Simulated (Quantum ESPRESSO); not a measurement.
# O K ELNES/XANES of SrMoO3 (Pm-3m) from DFT, part 2 of 3

What does one-electron theory with a core hole give for the O K edge of SrMoO3 (Pm-3m)?

Quantum ESPRESSO 7.5; X-ray absorption near-edge structure, plane-wave PAW PBEsol, one-electron final states by a Lanczos continued fraction.

So far. Step 2 (The field without a hole): The mesh shows no gap, so the system is treated as a metal and the core electron is put at the Fermi level (neutral cell). Step 3 (Spectrum without a core hole, O atom 3): Main maxima below 24 eV (height): 0.7 eV (1.59), 5.5 eV (2.27), 8.3 eV (0.79), 9.8 eV (0.97), 11.5 eV (1.60) and 17.8 eV (1.07).

## (6) The atom with a core hole

Level of this step: all-electron atom with a core hole and its PAW potential, PBEsol, scalar-relativistic (Quantum ESPRESSO).

The final state has one core electron fewer, so a PAW data set is made for an atom with that hole.

O.pbesol-n-kjpaw-1sch.ld1.in

```
&input
   title='O', zed=8., rel=1, iswitch=3, dft='PBESOL',
   config='1s1 2s2 2p5'
/
&inputp
   file_pseudopw='O.pbesol-n-kjpaw-1sch.UPF', author='',
   lpaw=.true.,
   pseudotype=3,
   lloc=-1,
   rcloc=1.1,
   which_augfun='PSQ',
   rmatch_augfun_nc=.true.,
   nlcc=.true.,
   new_core_ps=.true.,
   rcore=0.7,
   tm=.true.,
   zval=7,
   lgipaw_reconstruction=.true., use_paw_as_gipaw=.true.
/
4
2S  1  0  2.00  0.00  1.00  1.30  0.0
2S  1  0  0.00  1.00  1.00  1.30  0.0
2P  2  1  5.00  0.00  0.90  1.35  0.0
2P  2  1  0.00  0.05  0.90  1.35  0.0
```

On the command line:

```console
> ld1.x < O.pbesol-n-kjpaw-1sch.ld1.in > O.pbesol-n-kjpaw-1sch.ld1.out
```

The program printed:

```text
     [... banner and references ...]
PAW data will be used for GIPAW calculation
     --------------------------- All-electron run ----------------------------

     O
     scalar relativistic calculation

     atomic number is  8.00
     dft =PBESOL   lsd =0 sic =0 latt =0  beta=0.20 tr2=1.0E-14
     Exchange-correlation= PBESOL
                           (   1   4  10   8   0   0   0)
     mesh =1095 r(mesh) =  99.04343 a.u. xmin = -7.00 dx = 0.01250
     1 Ry =  13.60569312 eV, c = 137.03599908

     n l     nl                  e(Ry)          e(Ha)          e(eV)
     1 0     1S 1( 1.00)       -42.0918       -21.0459      -572.6886
     2 0     2S 1( 2.00)        -1.9341        -0.9671       -26.3152
     2 1     2P 1( 5.00)        -0.8492        -0.4246       -11.5534

     final scf error:  8.2E-15 reached in  21 iterations

     Etot =    -110.333738 Ry,     -55.166869 Ha,   -1501.166978 eV

     Ekin =     109.962805 Ry,      54.981402 Ha,    1496.120179 eV
     Encl =    -271.267939 Ry,    -135.633970 Ha,   -3690.788338 eV
     Eh   =      64.057535 Ry,      32.028767 Ha,     871.547163 eV
     Exc  =     -13.086138 Ry,      -6.543069 Ha,    -178.045982 eV

     normalization and overlap integrals

     s(1S/1S) =  1.000000  <r> =   0.1927  <r2> =    0.0500  r(max) =   0.1266
     s(1S/2S) = -0.000242
     s(2S/2S) =  1.000000  <r> =   1.0681  <r2> =    1.3914  r(max) =   0.8151
     s(2P/2P) =  1.000000  <r> =   1.0976  <r2> =    1.6046  r(max) =   0.7104

     ------------------------ End of All-electron run ------------------------

     --------------------- Generating PAW atomic setup --------------------

      Generating local potential from pseudized AE potential:
      Matching radius rcloc =   1.1000

[...]
(   1   4  10   8   0   0   0)
     mesh =1095 r(mesh) =  99.04343 a.u. xmin = -7.00 dx = 0.01250
     1 Ry =  13.60569312 eV, c = 137.03599908

     n l     nl                  e(Ry)          e(Ha)          e(eV)
[...]
final scf error:  8.2E-15 reached in  21 iterations

     Etot =    -110.333738 Ry,     -55.166869 Ha,   -1501.166978 eV

     Ekin =     109.962805 Ry,      54.981402 Ha,    1496.120179 eV
     Encl =    -271.267939 Ry,    -135.633970 Ha,   -3690.788338 eV
     Eh   =      64.057535 Ry,      32.028767 Ha,     871.547163 eV
     Exc  =     -13.086138 Ry,      -6.543069 Ha,    -178.045982 eV

     normalization and overlap integrals

     s(1S/1S) =  1.000000  <r> =   0.1927  <r2> =    0.0500  r(max) =   0.1266
     s(1S/2S) = -0.000242
     s(2S/2S) =  1.000000  <r> =   1.0681  <r2> =    1.3914  r(max) =   0.8151
     s(2P/2P) =  1.000000  <r> =   1.0976  <r2> =    1.6046  r(max) =   0.7104

     ------------------------ End of All-electron run ------------------------

     ---------------------- Testing the pseudopotential ----------------------

     O
     scalar relativistic calculation

     atomic number is  8.00   valence charge is  7.00
     dft = SLA  PW   PSX  PSC   lsd =0 sic =0 latt =0  beta=0.20 tr2=1.0E-14
     mesh =1095 r(mesh) =  99.04343 xmin = -7.00 dx = 0.01250

     n l     nl             e AE (Ry)        e PS (Ry)    De AE-PS (Ry)
     1 0     2S   1( 2.00)       -1.93413       -1.93414        0.00000
     2 1     2P   1( 5.00)       -0.84916       -0.84916        0.00001

     eps = 5.7E-15  iter =  4

     Etot =    -110.333738 Ry,     -55.166869 Ha,   -1501.166978 eV
     Etotps =   -51.199817 Ry,     -25.599909 Ha,    -696.609003 eV

     Ekin =      48.281940 Ry,      24.140970 Ha,     656.909256 eV
     Encl =    -128.188769 Ry,     -64.094385 Ha,   -1744.097059 eV
     Ehrt =      41.793146 Ry,      20.896573 Ha,     568.624721 eV
     Ecxc =     -13.086134 Ry,      -6.543067 Ha,    -178.045921 eV
     (Ecc =      -0.074215 Ry,      -0.037107 Ha,      -1.009745 eV)

     ---------------------- End of pseudopotential test ----------------------
```

Run time: 0.86 s. Hardware: 1 MPI rank of Intel Xeon Platinum 8259CL at 2.50GHz (Skylake/Cascade Lake), shared host; peak memory 0.13 GiB.

Removing the core electron and adding it to the valence shell costs the free atom 532.9 eV.

## (7) Supercell with XCH, O atom 3

The holes are 5.8 Å apart. The excited electron is kept in the cell, where it fills the lowest empty states and screens the hole.

scf.in

```
&control
   calculation='scf', prefix='x', pseudo_dir='../pp', outdir='tmp', tprnfor=.true.
/
&system
   ibrav=0, nat=10, ntyp=4, nbnd=53
   ecutwfc=50, ecutrho=360
   occupations='smearing', smearing='mv', degauss=0.015
/
&electrons
   conv_thr=1.0e-07, electron_maxstep=120
   mixing_beta=0.5
/
ATOMIC_SPECIES
Mo 1.0 Mo.pbesol-spn-kjpaw.UPF
Sr 1.0 Sr.pbesol-spn-kjpaw.UPF
O0 1.0 O.pbesol-n-kjpaw-1sch.UPF
O 1.0 O.pbesol-n-kjpaw.UPF
CELL_PARAMETERS angstrom
  4.08057900 0.00000000 4.08057900
  0.00000000 4.08057900 4.08057900
  0.00000000 -4.08057900 4.08057900
ATOMIC_POSITIONS crystal
Mo   0.00000000 0.00000000 0.00000000
Mo   0.00000000 0.50000000 0.50000000
Sr   0.50000000 0.25000000 0.75000000
Sr   0.50000000 0.75000000 0.25000000
O0   0.00000000 0.25000000 0.25000000
O    0.00000000 0.75000000 0.75000000
O    0.00000000 0.25000000 0.75000000
O    0.00000000 0.75000000 0.25000000
O    0.50000000 0.75000000 0.75000000
O    0.50000000 0.25000000 0.25000000
K_POINTS automatic
6 6 6 0 0 0
```

On the command line:

```console
> OMP_NUM_THREADS=1 mpirun --oversubscribe --bind-to none -np 4 pw.x -nk 4 -in scf.in > scf.out
```

The program printed:

```text
     [... banner and references ...]
[banner, memory and clock lines left out]
using ibrav=0 with symmetry is DISCOURAGED, use correct ibrav instead

     G-vector sticks info

     bravais-lattice index     =            0
     lattice parameter (alat)  =      10.9053  a.u.
     unit-cell volume          =     917.0478 (a.u.)^3
     number of atoms/cell      =           10
     number of atomic types    =            4
     number of electrons       =        85.00
     number of Kohn-Sham states=           53
     kinetic-energy cutoff     =      50.0000  Ry
     charge density cutoff     =     360.0000  Ry
     scf convergence threshold =      1.0E-07
     mixing beta               =       0.5000
     number of iterations used =            8  plain     mixing
     Exchange-correlation= SLA  PW   PSX  PSC
                           (   1   4  10   8   0   0   0)

     celldm(1)=  10.905251  celldm(2)=   0.000000  celldm(3)=   0.000000
     celldm(4)=   0.000000  celldm(5)=   0.000000  celldm(6)=   0.000000

     crystal axes: (cart. coord. in units of alat)
               a(1) = (   0.707107   0.000000   0.707107 )
               a(2) = (   0.000000   0.707107   0.707107 )
               a(3) = (   0.000000  -0.707107   0.707107 )

     reciprocal axes: (cart. coord. in units 2 pi/alat)
               b(1) = (  1.414214  0.000000 -0.000000 )
               b(2) = ( -0.707107  0.707107  0.707107 )
               b(3) = ( -0.707107 -0.707107  0.707107 )

     PseudoPot. #1 for Mo:     Pseudo is Projector augmented-wave + core cor, Zval = 14.0

     PseudoPot. #2 for Sr:     Pseudo is Projector augmented-wave + core cor, Zval = 10.0

[...]
ethr =  5.00E-10,  avg # of iterations =  1.7

     End of self-consistent calculation

          k = 0.0000 0.0000 0.0000 (  5577 PWs)   bands (ev):

   -49.5460 -49.5435 -23.8109 -23.7853 -23.7853 -23.7366 -23.7301 -23.7301
   -23.5868 -23.5543 -11.0348  -7.2320  -6.7567  -6.2383  -6.2064  -6.2064
    -5.7909  -5.7909  -5.6872  -5.5528  -5.5528  -5.5206   2.2801   3.5830
     3.5830   4.9292   5.0218   5.7758   6.5542   6.5542   6.6023   7.5293
     7.5293   8.3620   8.4314   8.8139   8.8139   9.4097   9.4097   9.5065
    11.0355  11.0355  11.0709  13.7879  14.1827  14.1827  14.3237  14.3254
    14.4153  14.5776  14.6900  15.6753  15.8238

     [... bands of 29 further k-points ...]

     the Fermi energy is    12.8540 ev

!    total energy              =   -1490.00493043 Ry
     total all-electron energy =    -29759.643430 Ry
     estimated scf accuracy    <       0.00000007 Ry
     smearing contrib. (-TS)   =      -0.00186676 Ry
     internal energy E=F+TS    =   -1490.00306367 Ry

     The total energy is F=E-TS. E is the sum of the following terms:
     one-electron contribution =    -170.66999772 Ry
     hartree contribution      =     137.45309270 Ry
     xc contribution           =    -121.16191225 Ry
     ewald contribution        =    -463.48855014 Ry
     one-center paw contrib.   =    -872.13569626 Ry

     convergence has been achieved in  14 iterations

     Forces acting on atoms (cartesian axes, Ry/au):

     atom    1 type  1   force =     0.00000000   -0.00000000   -0.13855069
     atom    2 type  1   force =     0.00000000    0.00000000    0.13855069
     atom    3 type  2   force =    -0.00000000   -0.00000000    0.00000000
[...]
atom    9 type  4   force =     0.00000000    0.00000000    0.00000000
     atom   10 type  4   force =    -0.00000000    0.00000000    0.00000000

     Total force =     0.195940     Total SCF correction =     0.000225

     XML data file, charge density, pseudopotentials, collected wavefunctions
```

The job ended after 1.7 min (4 MPI ranks; peak memory 0.26 GiB; 6.7 min of CPU time).

Energy with the hole: -404900.576 eV, cores included.

## (8) Spectrum with XCH, O atom 3

The Lanczos recursion gives the spectrum without computing empty bands; each polarisation needs a run of its own on the full k mesh. xe0 is set between filled and empty states, and states below it are cut, here at the Fermi level, which holds the excited electron. The file of filecore holds the core orbital, taken from the hole-free data set.

xspectra.in

```
&input_xspectra
   calculation='xanes_dipole', edge='K'
   prefix='x', outdir='tmp', xiabs=3, xe0=12.854
   xonly_plot=.false., x_save_file='xanes.sav'
   xniter=3000, xcheck_conv=20, xerror=0.005
   xcoordcrys=.false., xepsilon(1)=1, xepsilon(2)=0, xepsilon(3)=0
/
&plot
   xnepoint=413, xemin=-10, xemax=45, terminator=.true., cut_occ_states=.true.
   xgamma=0.4
/
&pseudos
   filecore='../O.wfc'
/
&cut_occ
   cut_desmooth=0.1, cut_stepl=0.05, cut_stepu=0.05, cut_ierror=1e-5
/
7 7 7 0 0 0
```

xspectra_1.in, as its differences from xspectra.in of step 8:

```diff
@@ -5,3 +5,3 @@
    xniter=3000, xcheck_conv=20, xerror=0.005
-   xcoordcrys=.false., xepsilon(1)=1, xepsilon(2)=0, xepsilon(3)=0
+   xcoordcrys=.false., xepsilon(1)=0, xepsilon(2)=0, xepsilon(3)=1
 /
```

On the command line:

```console
> OMP_NUM_THREADS=1 mpirun --oversubscribe --bind-to none -np 4 xspectra.x -nk 4 -in xspectra.in > xspectra.out
```

The program printed:

```text
     [... banner and references ...]
Reading input_file

     calculation: xanes_dipole

     xepsilon  [cartesian coordinates]:   1.000000   0.000000   0.000000

     xonly_plot: FALSE
        => complete calculation: Lanczos + spectrum plot

     filecore (core-wavefunction file): ../O.wfc

     main plot parameters:
        cut_occ_states: TRUE
        gamma_mode:  constant
        -> using xgamma [eV]:  0.40
        xemin [eV]: -10.00
        xemax [eV]:  45.00
        xnepoint:  413
        xe0 [eV]:  12.854000 (energy zero read in input file)

     WARNING: variable ef_r is obsolete

                      Reading SCF save directory: x.save

     tmp/x.save/

     Exchange-correlation= PBESOL
                           (   1   4  10   8   0   0   0)

     G-vector sticks info

                           Getting the Fermi energy

     From SCF save directory:
        ehomo [eV]:   13.1973 (highest occupied level)
        elumo [eV]:   13.2337 (lowest occupied level)
        ef    [eV]:   13.1973

     -> ef (in eV) will be written in x_save_file

                           Energy zero of the spectrum

     -> ef will NOT be used as energy zero of the spectrum
       (because xe0 read in input file)

     G-vector sticks info

     bravais-lattice index     =            0
     lattice parameter (alat)  =      10.9053  a.u.
     unit-cell volume          =     917.0478 (a.u.)^3
     number of atoms/cell      =           10
     number of atomic types    =            4
     number of electrons       =        85.00
     number of Kohn-Sham states=           53
     kinetic-energy cutoff     =      50.0000  Ry
     charge density cutoff     =     360.0000  Ry
     Exchange-correlation= PBESOL
                           (   1   4  10   8   0   0   0)

     celldm(1)=  10.905251  celldm(2)=   0.000000  celldm(3)=   0.000000
     celldm(4)=   0.000000  celldm(5)=   0.000000  celldm(6)=   0.000000

     crystal axes: (cart. coord. in units of alat)
               a(1) = (   0.707107   0.000000   0.707107 )
               a(2) = (   0.000000   0.707107   0.707107 )
               a(3) = (   0.000000  -0.707107   0.707107 )

     reciprocal axes: (cart. coord. in units 2 pi/alat)
               b(1) = (  1.414214  0.000000 -0.000000 )
               b(2) = ( -0.707107  0.707107  0.707107 )
               b(3) = ( -0.707107 -0.707107  0.707107 )

     PseudoPot. #1 for Mo:     Pseudo is Projector augmented-wave + core cor, Zval = 14.0

     PseudoPot. #2 for Sr:     Pseudo is Projector augmented-wave + core cor, Zval = 10.0

     ../pp/O.pbesol-n-kjpaw-1sch.UPF
     Pseudo is Projector augmented-wave + core cor, Zval =  7.0
     Shape of augmentation charge: PSQ
     Using radial grid of 1095 points,  4 beta functions with:
                l(1) =   0
                l(2) =   0
                l(3) =   1
                l(4) =   1
     Q(r) pseudized with 0 coefficients

     ../pp/O.pbesol-n-kjpaw.UPF
     Pseudo is Projector augmented-wave + core cor, Zval =  6.0
     Shape of augmentation charge: PSQ
     Using radial grid of 1095 points,  4 beta functions with:
                l(1) =   0
                l(2) =   0
                l(3) =   1
                l(4) =   1
     Q(r) pseudized with 0 coefficients

     atomic species   valence    mass     pseudopotential
     Mo               14.00     1.00000     Mo( 1.00)
     Sr               10.00     1.00000     Sr( 1.00)
     O0                7.00     1.00000     O ( 1.00)
     O                 6.00     1.00000     O ( 1.00)

     16 Sym. Ops., with inversion, found

   Cartesian axes

     site n.     atom                  positions (alat units)
         1        Mo     tau(   1) = (   0.0000000   0.0000000   0.0000000  )
         2        Mo     tau(   2) = (   0.0000000   0.0000000   0.7071068  )
         3        Sr     tau(   3) = (   0.3535534  -0.3535534   1.0606602  )
         4        Sr     tau(   4) = (   0.3535534   0.3535534   1.0606602  )
         5        O0     tau(   5) = (   0.0000000   0.0000000   0.3535534  )
         6        O      tau(   6) = (   0.0000000   0.0000000   1.0606602  )
         7        O      tau(   7) = (   0.0000000  -0.3535534   0.7071068  )
         8        O      tau(   8) = (   0.0000000   0.3535534   0.7071068  )
         9        O      tau(   9) = (   0.3535534   0.0000000   1.4142136  )
        10        O      tau(  10) = (   0.3535534   0.0000000   0.7071068  )

     number of k points=   343  Marzari-Vanderbilt smearing, width (Ry)=  0.0150

     Number of k-points >= 100: set verbosity='high' to print them.

     Dense  grid:   105683 G-vectors     FFT dimensions: (  72,  72,  72)

     Smooth grid:    43895 G-vectors     FFT dimensions: (  50,  50,  50)

     The potential is recalculated from file :
     tmp/x.save/charge-density

     Starting wfcs are   60 atomic wfcs
     Checking if some PAW data can be deallocated...

               Reading core wavefunction file for the absorbing atom

     ../O.wfc successfully read

                              Attributing the PAW radii
                     for the absorbing atom [units: Bohr radius]

        PAW proj 1: r_paw(l= 0)= 1.95  (1.5*r_cut)
        PAW proj 2: r_paw(l= 0)= 1.95  (1.5*r_cut)
        PAW proj 3: r_paw(l= 1)= 2.03  (1.5*r_cut)
        PAW proj 4: r_paw(l= 1)= 2.03  (1.5*r_cut)

        NB: The calculation will not necessary use all these r_paw values.
            - For a edge in the electric-dipole approximation,
              only the r_paw(l=1) values are used.
            - For a K edge in the electric-quadrupole approximation,
              only the r_paw(l=2) values are used.

            - For a L2 or L3 edge in the electric-quadrupole approximation,

              all projectors (s, p and d) are used.

                          Starting XANES calculation
                     in the electric dipole approximation

     Method of calculation based on the Lanczos recursion algorithm
        - STEP 1: Construction of a kpoint-dependent Lanczos basis,
          in which the Hamiltonian is tridiagonal (each 'iter'
          corresponds to the calculation of one more Lanczos vector)
        - STEP 2: Calculation of the cross-section as a continued fraction
          averaged over the k-points.

     ... Begin STEP 1 ...

        Radial transition matrix element(s) used in the calculation of the
        initial vector of the Lanczos basis (|tilde{phi}_abs> normalized)
        | For PAW proj. (l=1) #1: radial matrix element =   0.159558625
        | For PAW proj. (l=1) #2: radial matrix element =   0.204266769

NB: the    86 k-point are not all listed below because npool=  4
        |-------------------------------------------------------------
        ! k-point #     1:  ( 0.0000,  0.0000,  0.0000),  0.0058,   1
        |-------------------------------------------------------------
 okvan= T
        |   Norm of the initial Lanczos vector: 0.11042862E+00
        |   Estimated error at iter     20:   1.00568765
        |   Estimated error at iter     40:   0.36344622
        |   Estimated error at iter     60:   0.21026500
        |   Estimated error at iter     80:   0.19611789
        |   Estimated error at iter    100:   0.04903630
[...]
!   => CONVERGED at iter    160 with error=  0.00180846
        |-------------------------------------------------------------
        ! k-point #     2:  (-0.1010, -0.1010,  0.1010),  0.0058,   1
        |-------------------------------------------------------------
 okvan= T
        |   Norm of the initial Lanczos vector: 0.11038330E+00
[...]
!   => CONVERGED at iter    300 with error=  0.00448724
        |-------------------------------------------------------------
     [... 83 further k-points ...]
        ! k-point #    86:  (-0.4041,  0.4041,  0.6061),  0.0058,   1
        |-------------------------------------------------------------
 okvan= T
        |   Norm of the initial Lanczos vector: 0.11037302E+00
[...]
|   Estimated error at iter    300:   0.01084234
        |   Estimated error at iter    320:   0.01576330
        |   Estimated error at iter    340:   0.00668631
        !   => CONVERGED at iter    360 with error=  0.00216025

     Results of STEP 1 successfully written in x_save_file
     x_save_file name:
     ->  xanes.sav
     x_save_file version:  2

     ... End STEP 1 ...

     ... Begin STEP 2 ...

     The spectrum is calculated using the following parameters:
        xe0 [eV]:   12.8540
        the occupied states are elimintate from the spectrum
        xemin [eV]: -10.00
        xemax [eV]:  45.00
        xnepoint:  413
        constant broadening parameter [eV]:    0.400
        Core level energy [eV]:  -543.1
         (from electron binding energy of neutral atoms in X-ray data booklet)

     Cross-section successfully written in xanes.dat

     ... End STEP 2 ...

                                END JOB XSpectra
```

It took 8.1 min on 4 MPI ranks; peak memory 0.2 GiB; 32 min of CPU time.

The O K spectrum, O atom 3, excited-electron core hole (neutral cell) (energy from the energy zero of the input (xe0, at the border of filled and empty states); intensity scaled to a mean of 1 over the first 20 eV; the points at xe0, where the cut of filled states can leave a spike, are interpolated):

```tsv
E (eV)	intensity
-2.0	0.08
-1.5	0.10
-1.0	0.16
-0.5	0.33
0.0	0.72
0.5	0.89
1.0	0.71
1.5	0.61
2.0	0.85
2.5	1.21
3.0	1.79
3.5	2.15
4.0	2.08
4.5	2.00
5.0	1.68
5.5	1.26
6.0	0.89
6.5	0.67
7.0	0.61
7.5	0.79
8.0	0.89
8.5	1.01
9.0	1.06
9.5	1.19
10.0	1.32
10.5	1.52
11.0	1.29
11.5	1.09
12.0	0.87
12.5	0.66
13.0	0.50
13.5	0.41
14.0	0.41
14.5	0.46
15.0	0.61
15.5	0.83
16.0	0.89
16.5	0.99
17.0	1.17
17.5	1.04
18.0	0.89
18.5	0.82
19.0	0.69
19.5	0.56
20.0	0.49
20.5	0.44
21.0	0.42
21.5	0.39
22.0	0.36
22.5	0.37
23.0	0.43
23.5	0.48
24.0	0.57
24.5	0.64
25.0	0.69
25.5	0.69
26.0	0.73
26.5	0.84
27.0	0.92
27.5	0.97
28.0	0.99
28.5	0.98
29.0	1.06
29.5	1.18
30.0	1.15
30.5	1.14
31.0	1.25
31.5	1.14
32.0	0.88
```

Main maxima below 24 eV (height): 0.3 eV (0.95), 3.6 eV (2.18), 10.4 eV (1.52) and 17.0 eV (1.17). 

The total-energy difference is 536.81 eV. One term is added: -8.91 eV, since the hole is spin-paired here and a spin-polarised one costs that much less in the free atom (computed apart). The photon energy is then 527.90 eV. The functional leaves an error in such absolute values: in the free atom PBEsol prices this hole 2.1 eV below PBE (computed apart), and PBE is itself good to a few eV.

(Continued in part 3 of 3.)

[Banner, clock and machine lines of the logs are left out without a mark of their own.]

[Logs are printed without paths, hosts, clocks, repeated set-up lines and the standing remarks that a program may print on its own settings, such as how far it seeks lower states.]

[Hosts, paths, dates, database ids (printed as entryN), source tags and the programs' standing remarks are cut or masked in the printed files.]

[Lists of maxima count a maximum above −3 eV only where it reaches 4 % of the highest in the window and stands out from its surroundings by 2 % of it (1.5 % where it reaches 55 %); shoulders and weaker maxima are passed over, and of the rest the first, up to two pre-edge ones and the few strongest are named.]
